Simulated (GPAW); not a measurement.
**Near-edge structure at the O K edge of CSO (R3m)**

What does one-electron theory with a core hole give for the O K edge of CSO (R3m)?

Method: X-ray absorption from dipole matrix elements to empty bands, plane-wave PAW LDA, in GPAW 26.7.0.

Most raw output is cut from this account.

## (1) The structure

The structure is trigonal, space group R3m (No. 160). The conventional cell has a = 6.588 Å, b = 6.588 Å, c = 6.071 Å, α = 90.00°, β = 90.00°, γ = 120.00°. Nearest to S lie 1 C at 1.56 Å. Nearest to O lie 1 C at 1.18 Å. Nearest to C lie 1 O at 1.18 Å and 1 S at 1.56 Å. Farther neighbours and most contacts between anions are not listed.

Structure file:

```
S O C
1.0
     3.29399    1.90179    2.02352
    -3.29399    1.90179    2.02352
     0.00000   -3.80357    2.02352
S O C
1 1 1
Direct
  0.54100 0.54100 0.54100
  0.99149 0.99149 0.99149
  0.79770 0.79770 0.79770
```

## (2) The field without a hole

A plain self-consistent run shows whether there is a gap, which decides the set-up of the core-hole run.

Input file scf.py:

```python
import numpy as np
from ase import Atoms
from ase.parallel import parprint, paropen
from gpaw import GPAW, PW, FermiDirac, Mixer, MixerDif, setup_paths
from gpaw.test import gen
setup_paths.insert(0, '.')
gen('O', name='nch1s', xcname='LDA', corehole=(1, 0, 0), write_xml=True)
from gpaw.mpi import world
world.barrier()

atoms = Atoms('SOC',
    cell=[[3.29398903, 1.90178545, 2.02351958],
     [-3.29398903, 1.90178545, 2.02351958],
     [0, -3.8035709, 2.02351958]],
    scaled_positions=[[0.541004, 0.541004, 0.541004],
     [0.991493, 0.991493, 0.991493],
     [0.797703, 0.797703, 0.797703]],
    pbc=True)
atoms.calc = calc = GPAW(legacy_gpaw=True, mode=PW(500), xc='LDA', setups={1: 'nch1s'},
    kpts={'size': (6, 6, 6), 'gamma': True}, occupations=FermiDirac(0.05),
    charge=0, mixer=Mixer(0.1, 5, 50), maxiter=150,
    convergence={'density': 0.0001}, txt='scf.txt')
energy = atoms.get_potential_energy() + calc.get_reference_energy()
ef = calc.get_fermi_level()
out = dict(energy=energy, fermi=ef, forces=atoms.get_forces().tolist())
parprint(f'all-electron energy {energy:.4f} eV, Fermi level {ef:.4f} eV')
ev = np.array([[calc.get_eigenvalues(k, s) for k in range(len(calc.get_ibz_k_points()))] for s in range(calc.get_number_of_spins())])
out['homo'], out['lumo'], out['counts'] = ev[ev < ef].max(), ev[ev > ef].min(), sorted(set((ev < ef).sum((0, 2)).tolist()))
out['filled'] = (ev[:, 0] < ef).sum(1).tolist()
import json
with paropen('out.json', 'w') as f:
    json.dump(out, f)
```

On the command line:

```console
OMP_NUM_THREADS=1 mpirun -n 4 gpaw python scf.py
```

It took 8.6 s on 4 MPI ranks of Arm Neoverse V2, shared host; peak memory 0.18 GiB.

The mesh shows a gap of 4.79 eV, so the hole is first treated in a charged cell, without the excited electron.

## (3) Spectrum without a core hole, O atom 2

Without a hole the spectrum is the empty density of states of the right symmetry on the absorber, weighted by matrix elements. It needs only the small cell and serves as the baseline. The data set with a hole of occupation 0 only carries the core orbital.

The absorber has 1 C at 1.18 Å (terminal, site symmetry 3m).

Input file xas.py:

```python
import numpy as np
from ase import Atoms
from ase.parallel import parprint, paropen
from gpaw import GPAW, PW, FermiDirac, Mixer, MixerDif, setup_paths
from gpaw.test import gen
setup_paths.insert(0, '.')
gen('O', name='nch1s', xcname='LDA', corehole=(1, 0, 0), write_xml=True)
from gpaw.mpi import world
world.barrier()

atoms = Atoms('SOC',
    cell=[[3.29398903, 1.90178545, 2.02351958],
     [-3.29398903, 1.90178545, 2.02351958],
     [0, -3.8035709, 2.02351958]],
    scaled_positions=[[0.541004, 0.541004, 0.541004],
     [0.991493, 0.991493, 0.991493],
     [0.797703, 0.797703, 0.797703]],
    pbc=True)
atoms.calc = calc = GPAW(legacy_gpaw=True, mode=PW(500), xc='LDA', setups={1: 'nch1s'},
    kpts={'size': (6, 6, 6), 'gamma': True}, occupations=FermiDirac(0.02),
    charge=0, mixer=Mixer(0.1, 5, 50), maxiter=150,
    convergence={'density': 0.0001}, txt='scf.txt')
energy = atoms.get_potential_energy() + calc.get_reference_energy()
ef = calc.get_fermi_level()
out = dict(energy=energy, fermi=ef, forces=atoms.get_forces().tolist())
parprint(f'all-electron energy {energy:.4f} eV, Fermi level {ef:.4f} eV')
ev = np.array([[calc.get_eigenvalues(k, s) for k in range(len(calc.get_ibz_k_points()))] for s in range(calc.get_number_of_spins())])
out['homo'], out['lumo'], out['counts'] = ev[ev < ef].max(), ev[ev > ef].min(), sorted(set((ev < ef).sum((0, 2)).tolist()))
out['filled'] = (ev[:, 0] < ef).sum(1).tolist()

from ase.units import Ha
from gpaw.xas import dipole_matrix_elements
nb = int(calc.get_number_of_electrons() / 2) + 48
top, nb = nb, nb + 8 + nb // 12
nscf = calc.fixed_density(kpts={'size': (5, 5, 5), 'gamma': True}, nbands=nb,
    convergence={'bands': top, 'eigenstates': 1e-5}, maxiter=60, txt='nscf.txt')
cell = atoms.cell.array
ops = [cell.T @ U.T @ np.linalg.inv(cell.T) for U in nscf.wfs.kd.symmetry.op_scc]
filled = [8]  # bands filled in the ground state, by spin
E = np.arange(-25, 34, 0.1)
fwhm = np.interp(E, [4, 25], [0.9, 3.5])
Y, X, zero, highest = 0, 0, 1e9, 1e9
for spin in range(nscf.get_number_of_spins()):
    wfs = nscf.wfs
    A = dipole_matrix_elements(wfs.setups[1])
    eps = np.zeros((wfs.kd.nibzkpts, nb))
    d = np.zeros((3, A.shape[1], wfs.kd.nibzkpts, nb), complex)
    for kpt in wfs.kpt_u:
        if kpt.s == spin and 1 in kpt.P_ani:
            eps[kpt.k] = kpt.eps_n * Ha
            d[:, :, kpt.k] = (kpt.weight * wfs.nspins / 2) ** 0.5 * np.inner(A, kpt.P_ani[1])
    world.sum(eps)
    world.sum(d)
    T = np.einsum('amkn,bmkn->abkn', d, d.conj()).real
    T = sum(np.einsum('ai,ijkn,bj->abkn', R, T, R) for R in ops) / len(ops)
    empty = np.ones_like(eps, bool) & (np.arange(nb) >= filled[spin])
    zero, highest = min(zero, eps[empty].min()), min(highest, eps[:, top - 1].min())
    lines = [(eps, T, empty)] if spin == 0 else lines + [(eps, T, empty)]
for eps, T, empty in lines:
    f = np.einsum('aakn->akn', T).reshape(3, -1)
    x = eps.ravel() - zero
    w = np.interp(x, E, fwhm) / 2.35482
    g = np.exp(-0.5 * ((E[:, None] - x) / w) ** 2) / (w * (2 * np.pi) ** 0.5)
    Y = Y + (f * empty.ravel()) @ g.T
    X = X + (f * ~empty.ravel()) @ g.T
out.update(E=E.round(2).tolist(), xas=Y.tolist(), xes=X.tolist(), zero=zero, valid=highest - zero, nk=len(eps), nb=nb)
for i in range(0, len(E), 10):
    parprint(f'{E[i]:7.2f}', *(f'{v:10.3e}' for v in Y[:, i]))
import json
with paropen('out.json', 'w') as f:
    json.dump(out, f)
```

On the command line:

```console
OMP_NUM_THREADS=1 mpirun -n 4 gpaw python xas.py
```

The job ended after 22 s (4 MPI ranks; peak memory 0.24 GiB; 88 s of CPU time).

The O K spectrum, O atom 2, no core hole (energy from the lowest empty level; intensity scaled to a mean of 1 over the first 20 eV; polarised curves are means over the symmetry-equivalent atoms):

```tsv
E (eV)	isotropic	ε ⊥ c	ε ∥ c
-2.00	0.00	0.00	0.00
-1.25	0.01	0.01	0.00
-0.50	0.96	1.44	0.01
0.25	6.49	9.71	0.06
1.00	2.38	3.53	0.09
1.75	0.30	0.23	0.45
2.50	0.54	0.13	1.36
3.25	0.75	0.31	1.62
4.00	0.61	0.52	0.79
4.75	0.73	0.81	0.57
5.50	0.75	0.74	0.79
6.25	0.46	0.28	0.81
7.00	0.42	0.33	0.58
7.75	0.64	0.56	0.80
8.50	0.71	0.60	0.93
9.25	0.70	0.57	0.97
10.00	0.73	0.61	0.97
10.75	0.81	0.76	0.90
11.50	0.98	0.94	1.07
12.25	1.14	1.02	1.38
13.00	1.08	0.90	1.44
13.75	0.98	0.79	1.34
14.50	0.99	0.79	1.38
15.25	0.99	0.76	1.45
16.00	0.90	0.66	1.38
16.75	0.80	0.55	1.30
17.50	0.77	0.51	1.29
18.25	0.79	0.54	1.31
19.00	0.83	0.60	1.29
19.75	0.83	0.63	1.23
20.50	0.83	0.65	1.19
21.25	0.82	0.65	1.17
22.00	0.82	0.66	1.14
22.75	0.81	0.68	1.08
23.50	0.79	0.69	1.00
24.25	0.77	0.67	0.95
25.00	0.75	0.66	0.94
25.75	0.78	0.68	0.98
26.50	0.84	0.72	1.08
27.25	0.91	0.77	1.20
28.00	0.97	0.80	1.31
28.75	0.98	0.80	1.35
29.50	0.94	0.76	1.30
30.25	0.85	0.70	1.17
31.00	0.75	0.63	1.00
31.75	0.65	0.56	0.84
```

Main maxima below 24 eV (height): 0.3 eV (6.66), 3.5 eV (0.82), 5.1 eV (0.85) and 12.4 eV (1.15). A K edge sees empty p states on the absorber.

The same matrix elements for filled bands give the O K emission of O atom 2 (ground-state approximation; energy from the lowest empty level, largest value 1):

```tsv
E (eV)	emission
-24.00	0.00
-23.25	0.00
-22.50	0.00
-21.75	0.00
-21.00	0.00
-20.25	0.00
-19.50	0.00
-18.75	0.00
-18.00	0.00
-17.25	0.00
-16.50	0.00
-15.75	0.00
-15.00	0.00
-14.25	0.00
-13.50	0.00
-12.75	0.00
-12.00	0.01
-11.25	0.30
-10.50	0.21
-9.75	0.38
-9.00	0.94
-8.25	0.10
-7.50	0.00
-6.75	0.00
-6.00	0.03
-5.25	0.36
-4.50	0.17
-3.75	0.00
-3.00	0.00
-2.25	0.00
-1.50	0.00
-0.75	0.00
0.00	0.00
0.75	0.00
1.50	0.00
2.25	0.00
3.00	0.00
```

Emission maxima: -11.0 eV (0.39), -9.2 eV (1.00) and -5.0 eV (0.41).

## (4) Supercell without a hole, the energy reference

The photon energy needs a difference of total energies, so the cell and mesh of the coming hole run are first run without a hole.

Edit scf.py of step 2 so:

```diff
@@ -10,12 +10,21 @@
 
-atoms = Atoms('SOC',
-    cell=[[3.29398903, 1.90178545, 2.02351958],
-     [-3.29398903, 1.90178545, 2.02351958],
-     [0, -3.8035709, 2.02351958]],
-    scaled_positions=[[0.541004, 0.541004, 0.541004],
-     [0.991493, 0.991493, 0.991493],
-     [0.797703, 0.797703, 0.797703]],
+atoms = Atoms('S4O4C4',
+    cell=[[-3.29398903, 5.70535635, 0],
+     [3.29398903, 5.70535635, 0],
+     [3.29398903, -1.90178545, -8.09407831]],
+    scaled_positions=[[0.729498, 0.135251, 0.594247],
+     [0.229498, 0.385251, 0.844247],
+     [0.729498, 0.635251, 0.094247],
+     [0.229498, 0.885251, 0.344247],
+     [0.5042535, 0.24787325, 0.25638025],
+     [0.0042535, 0.49787325, 0.50638025],
+     [0.5042535, 0.74787325, 0.75638025],
+     [0.0042535, 0.99787325, 0.00638025],
+     [0.6011485, 0.19942575, 0.40172275],
+     [0.1011485, 0.44942575, 0.65172275],
+     [0.6011485, 0.69942575, 0.90172275],
+     [0.1011485, 0.94942575, 0.15172275]],
     pbc=True)
-atoms.calc = calc = GPAW(legacy_gpaw=True, mode=PW(500), xc='LDA', setups={1: 'nch1s'},
-    kpts={'size': (6, 6, 6), 'gamma': True}, occupations=FermiDirac(0.05),
+atoms.calc = calc = GPAW(legacy_gpaw=True, mode=PW(500), xc='LDA', setups={4: 'nch1s'},
+    kpts={'size': (3, 3, 3), 'gamma': True}, occupations=FermiDirac(0.02),
     charge=0, mixer=Mixer(0.1, 5, 50), maxiter=150,
```

On the command line:

```console
OMP_NUM_THREADS=1 mpirun -n 4 gpaw python scf.py
```

The job ended after 41 s (4 MPI ranks; peak memory 0.28 GiB).

Reference energy: -55570.082 eV with the cores included.

## (5) Spectrum with FCH, O atom 2

The holes are 6.6 Å apart. In GPAW the data set carries the hole's charge, so charge=0 means a charged cell and charge=-1 a neutral one. The excited electron is left out and a uniform background balances the charge. After the field has converged, empty bands are computed with the density fixed and the dipole matrix elements are summed.

Edit xas.py of step 3 so:

```diff
@@ -6,3 +6,3 @@
 setup_paths.insert(0, '.')
-gen('O', name='nch1s', xcname='LDA', corehole=(1, 0, 0), write_xml=True)
+gen('O', name='fch1s', xcname='LDA', corehole=(1, 0, 1), write_xml=True)
 from gpaw.mpi import world
@@ -10,12 +10,21 @@
 
-atoms = Atoms('SOC',
-    cell=[[3.29398903, 1.90178545, 2.02351958],
-     [-3.29398903, 1.90178545, 2.02351958],
-     [0, -3.8035709, 2.02351958]],
-    scaled_positions=[[0.541004, 0.541004, 0.541004],
-     [0.991493, 0.991493, 0.991493],
-     [0.797703, 0.797703, 0.797703]],
+atoms = Atoms('S4O4C4',
+    cell=[[-3.29398903, 5.70535635, 0],
+     [3.29398903, 5.70535635, 0],
+     [3.29398903, -1.90178545, -8.09407831]],
+    scaled_positions=[[0.729498, 0.135251, 0.594247],
+     [0.229498, 0.385251, 0.844247],
+     [0.729498, 0.635251, 0.094247],
+     [0.229498, 0.885251, 0.344247],
+     [0.5042535, 0.24787325, 0.25638025],
+     [0.0042535, 0.49787325, 0.50638025],
+     [0.5042535, 0.74787325, 0.75638025],
+     [0.0042535, 0.99787325, 0.00638025],
+     [0.6011485, 0.19942575, 0.40172275],
+     [0.1011485, 0.44942575, 0.65172275],
+     [0.6011485, 0.69942575, 0.90172275],
+     [0.1011485, 0.94942575, 0.15172275]],
     pbc=True)
-atoms.calc = calc = GPAW(legacy_gpaw=True, mode=PW(500), xc='LDA', setups={1: 'nch1s'},
-    kpts={'size': (6, 6, 6), 'gamma': True}, occupations=FermiDirac(0.02),
+atoms.calc = calc = GPAW(legacy_gpaw=True, mode=PW(500), xc='LDA', setups={4: 'fch1s'},
+    kpts={'size': (3, 3, 3), 'gamma': True}, occupations=FermiDirac(0.02),
     charge=0, mixer=Mixer(0.1, 5, 50), maxiter=150,
@@ -32,5 +41,5 @@
 from gpaw.xas import dipole_matrix_elements
-nb = int(calc.get_number_of_electrons() / 2) + 48
+nb = int(calc.get_number_of_electrons() / 2) + 183
 top, nb = nb, nb + 8 + nb // 12
-nscf = calc.fixed_density(kpts={'size': (5, 5, 5), 'gamma': True}, nbands=nb,
+nscf = calc.fixed_density(kpts={'size': (4, 4, 4), 'gamma': True}, nbands=nb,
     convergence={'bands': top, 'eigenstates': 1e-5}, maxiter=60, txt='nscf.txt')
@@ -38,4 +47,4 @@
 ops = [cell.T @ U.T @ np.linalg.inv(cell.T) for U in nscf.wfs.kd.symmetry.op_scc]
-filled = [8]  # bands filled in the ground state, by spin
-E = np.arange(-25, 34, 0.1)
+filled = [32]  # bands filled in the ground state, by spin
+E = np.arange(-6, 34, 0.1)
 fwhm = np.interp(E, [4, 25], [0.9, 3.5])
@@ -44,3 +53,3 @@
     wfs = nscf.wfs
-    A = dipole_matrix_elements(wfs.setups[1])
+    A = dipole_matrix_elements(wfs.setups[4])
     eps = np.zeros((wfs.kd.nibzkpts, nb))
@@ -48,5 +57,5 @@
     for kpt in wfs.kpt_u:
-        if kpt.s == spin and 1 in kpt.P_ani:
+        if kpt.s == spin and 4 in kpt.P_ani:
             eps[kpt.k] = kpt.eps_n * Ha
-            d[:, :, kpt.k] = (kpt.weight * wfs.nspins / 2) ** 0.5 * np.inner(A, kpt.P_ani[1])
+            d[:, :, kpt.k] = (kpt.weight * wfs.nspins / 2) ** 0.5 * np.inner(A, kpt.P_ani[4])
     world.sum(eps)
```

On the command line:

```console
OMP_NUM_THREADS=1 mpirun -n 4 gpaw python xas.py
```

Run time: 8 min. Hardware: 4 MPI ranks; peak memory 0.67 GiB.

The O K spectrum, O atom 2, full core hole (charged cell) (energy from the lowest empty level; intensity scaled to a mean of 1 over the first 20 eV; polarised curves are means over the symmetry-equivalent atoms):

```tsv
E (eV)	isotropic	ε ⊥ c	ε ∥ c
-2.0	0.00	0.00	0.00
-1.0	0.17	0.26	0.00
0.0	6.45	9.67	0.00
1.0	0.26	0.39	0.00
2.0	0.43	0.00	1.30
3.0	1.48	0.07	4.29
4.0	0.29	0.08	0.72
5.0	0.24	0.07	0.57
6.0	0.53	0.28	1.04
7.0	0.73	0.64	0.90
8.0	0.99	0.58	1.82
9.0	0.85	0.41	1.72
10.0	1.15	0.77	1.92
11.0	1.18	0.85	1.82
12.0	1.08	0.77	1.72
13.0	1.10	0.82	1.66
14.0	1.24	0.91	1.91
15.0	1.19	0.83	1.90
16.0	1.08	0.75	1.74
17.0	1.08	0.77	1.71
18.0	0.99	0.74	1.51
19.0	0.83	0.62	1.25
20.0	0.77	0.58	1.15
21.0	0.81	0.65	1.12
22.0	0.87	0.74	1.11
23.0	0.90	0.79	1.12
24.0	0.90	0.81	1.08
25.0	0.88	0.82	0.99
26.0	0.86	0.83	0.91
27.0	0.87	0.84	0.93
28.0	0.92	0.87	1.03
29.0	1.00	0.92	1.16
30.0	1.03	0.94	1.19
31.0	0.95	0.89	1.08
32.0	0.82	0.79	0.87
```

Main maxima below 24 eV (height): 0.0 eV (6.45), 2.7 eV (1.83), 7.8 eV (1.00), 10.5 eV (1.21) and 14.3 eV (1.25). 

The hole costs E(hole) − E(ground) = 536.72 eV, and the lowest empty level of the hole cell on the spectrum's mesh lies at -0.12 eV, which puts the zero at 536.59 eV. One term is added: -8.83 eV, since the hole is spin-paired here and a spin-polarised one costs that much less in the free atom (computed apart). The photon energy is then 527.76 eV. The functional and the charged cell's background leave an error in such absolute values: in the free atom LDA prices this hole 4.1 eV below PBE (computed apart), and PBE is itself good to a few eV.

## (6) What the core hole does

Both curves are counted from their own zero, so only the shift of weight within the empty states shows.

```tsv
E (eV)	no hole	FCH
-2.0	0.00	0.00
-1.0	0.04	0.17
0.0	4.89	6.45
1.0	2.38	0.26
2.0	0.37	0.43
3.0	0.64	1.48
4.0	0.61	0.29
5.0	0.84	0.24
6.0	0.54	0.53
7.0	0.42	0.73
8.0	0.69	0.99
9.0	0.70	0.85
10.0	0.73	1.15
11.0	0.85	1.18
12.0	1.11	1.08
13.0	1.08	1.10
14.0	0.97	1.24
15.0	1.00	1.19
16.0	0.90	1.08
17.0	0.78	1.08
18.0	0.78	0.99
19.0	0.83	0.83
20.0	0.83	0.77
21.0	0.83	0.81
22.0	0.82	0.87
23.0	0.81	0.90
24.0	0.77	0.90
25.0	0.75	0.88
26.0	0.79	0.86
27.0	0.89	0.87
28.0	0.97	0.92
29.0	0.97	1.00
30.0	0.88	1.03
31.0	0.75	0.95
32.0	0.62	0.82
```

With each curve scaled to its own mean, the area from −2 to 6 eV with the hole is 9.0 against 10.2, and the centre of weight from −1 to 20 eV moves by +0.7 eV (first and strongest maxima below 20 eV: 0.3 eV (6.66), 5.1 eV (0.85) and 12.4 eV (1.15) without the hole, 0.0 eV (6.45), 2.7 eV (1.83) and 14.3 eV (1.25) with it): the weight at the onset falls, probably as the absorber's own filled states drop away from the neighbours' empty ones and mix less with them. The hole also narrows the gap from 4.8 to 1.8 eV by pulling down the level that sets the zero, so features seem to sit higher above it.

## (7) Outcome

| Quantity | Value |
| --- | --- |
| absorber and edge | O K, atom 2 of the ground-state input (counted from 1) |
| surroundings | 1 C at 1.18 Å (terminal, site symmetry 3m) |
| highest intensity below 16 eV | 0.0 eV above the zero, height 6.45 |
| photon energy of the zero, with the added terms | 527.8 eV (raw 536.6 eV; LDA puts this hole about 4 eV below PBE, itself good to a few eV) |

The O K edge of atom 2, with 1 C at 1.18 Å (terminal, site symmetry 3m), has its highest intensity of the first 16 eV at 0.0 eV above the zero, near 528 eV in photon energy (LDA puts this hole about 4 eV below PBE, itself good to a few eV), 6.4 times the mean level of the first 20 eV (Gaussian full width 0.9 eV up to 4 eV, rising linearly to 3.5 eV at 25 eV). With each curve scaled to its own mean, the area from −2 to 6 eV with the hole is 9.0 against 10.2, and the centre of weight from −1 to 20 eV moves by +0.7 eV (first and strongest maxima below 20 eV: 0.3 eV (6.66), 5.1 eV (0.85) and 12.4 eV (1.15) without the hole, 0.0 eV (6.45), 2.7 eV (1.83) and 14.3 eV (1.25) with it): the weight at the onset falls, probably as the absorber's own filled states drop away from the neighbours' empty ones and mix less with them. The hole also narrows the gap from 4.8 to 1.8 eV by pulling down the level that sets the zero, so features seem to sit higher above it. At the O K edge of atom 2 polarisation matters most near 0.0 eV, where the curves differ by 9.7 on this scale. The mesh is coarse (0.30 Å⁻¹ between points), so small maxima may be mesh ripples. The structure is a computed Materials Project entry and may be a hypothetical form.

[Logs are printed without paths, hosts, clocks, repeated set-up lines and the standing remarks that a program may print on its own settings, such as how far it seeks lower states.]

[Hosts, paths, dates, database ids (printed as entryN), source tags and the programs' standing remarks are cut or masked in the printed files.]

[Lists of maxima count a maximum above −3 eV only where it reaches 4 % of the highest in the window and stands out from its surroundings by 2 % of it (1.5 % where it reaches 55 %); shoulders and weaker maxima are passed over, and of the rest the first, up to two pre-edge ones and the few strongest are named.]
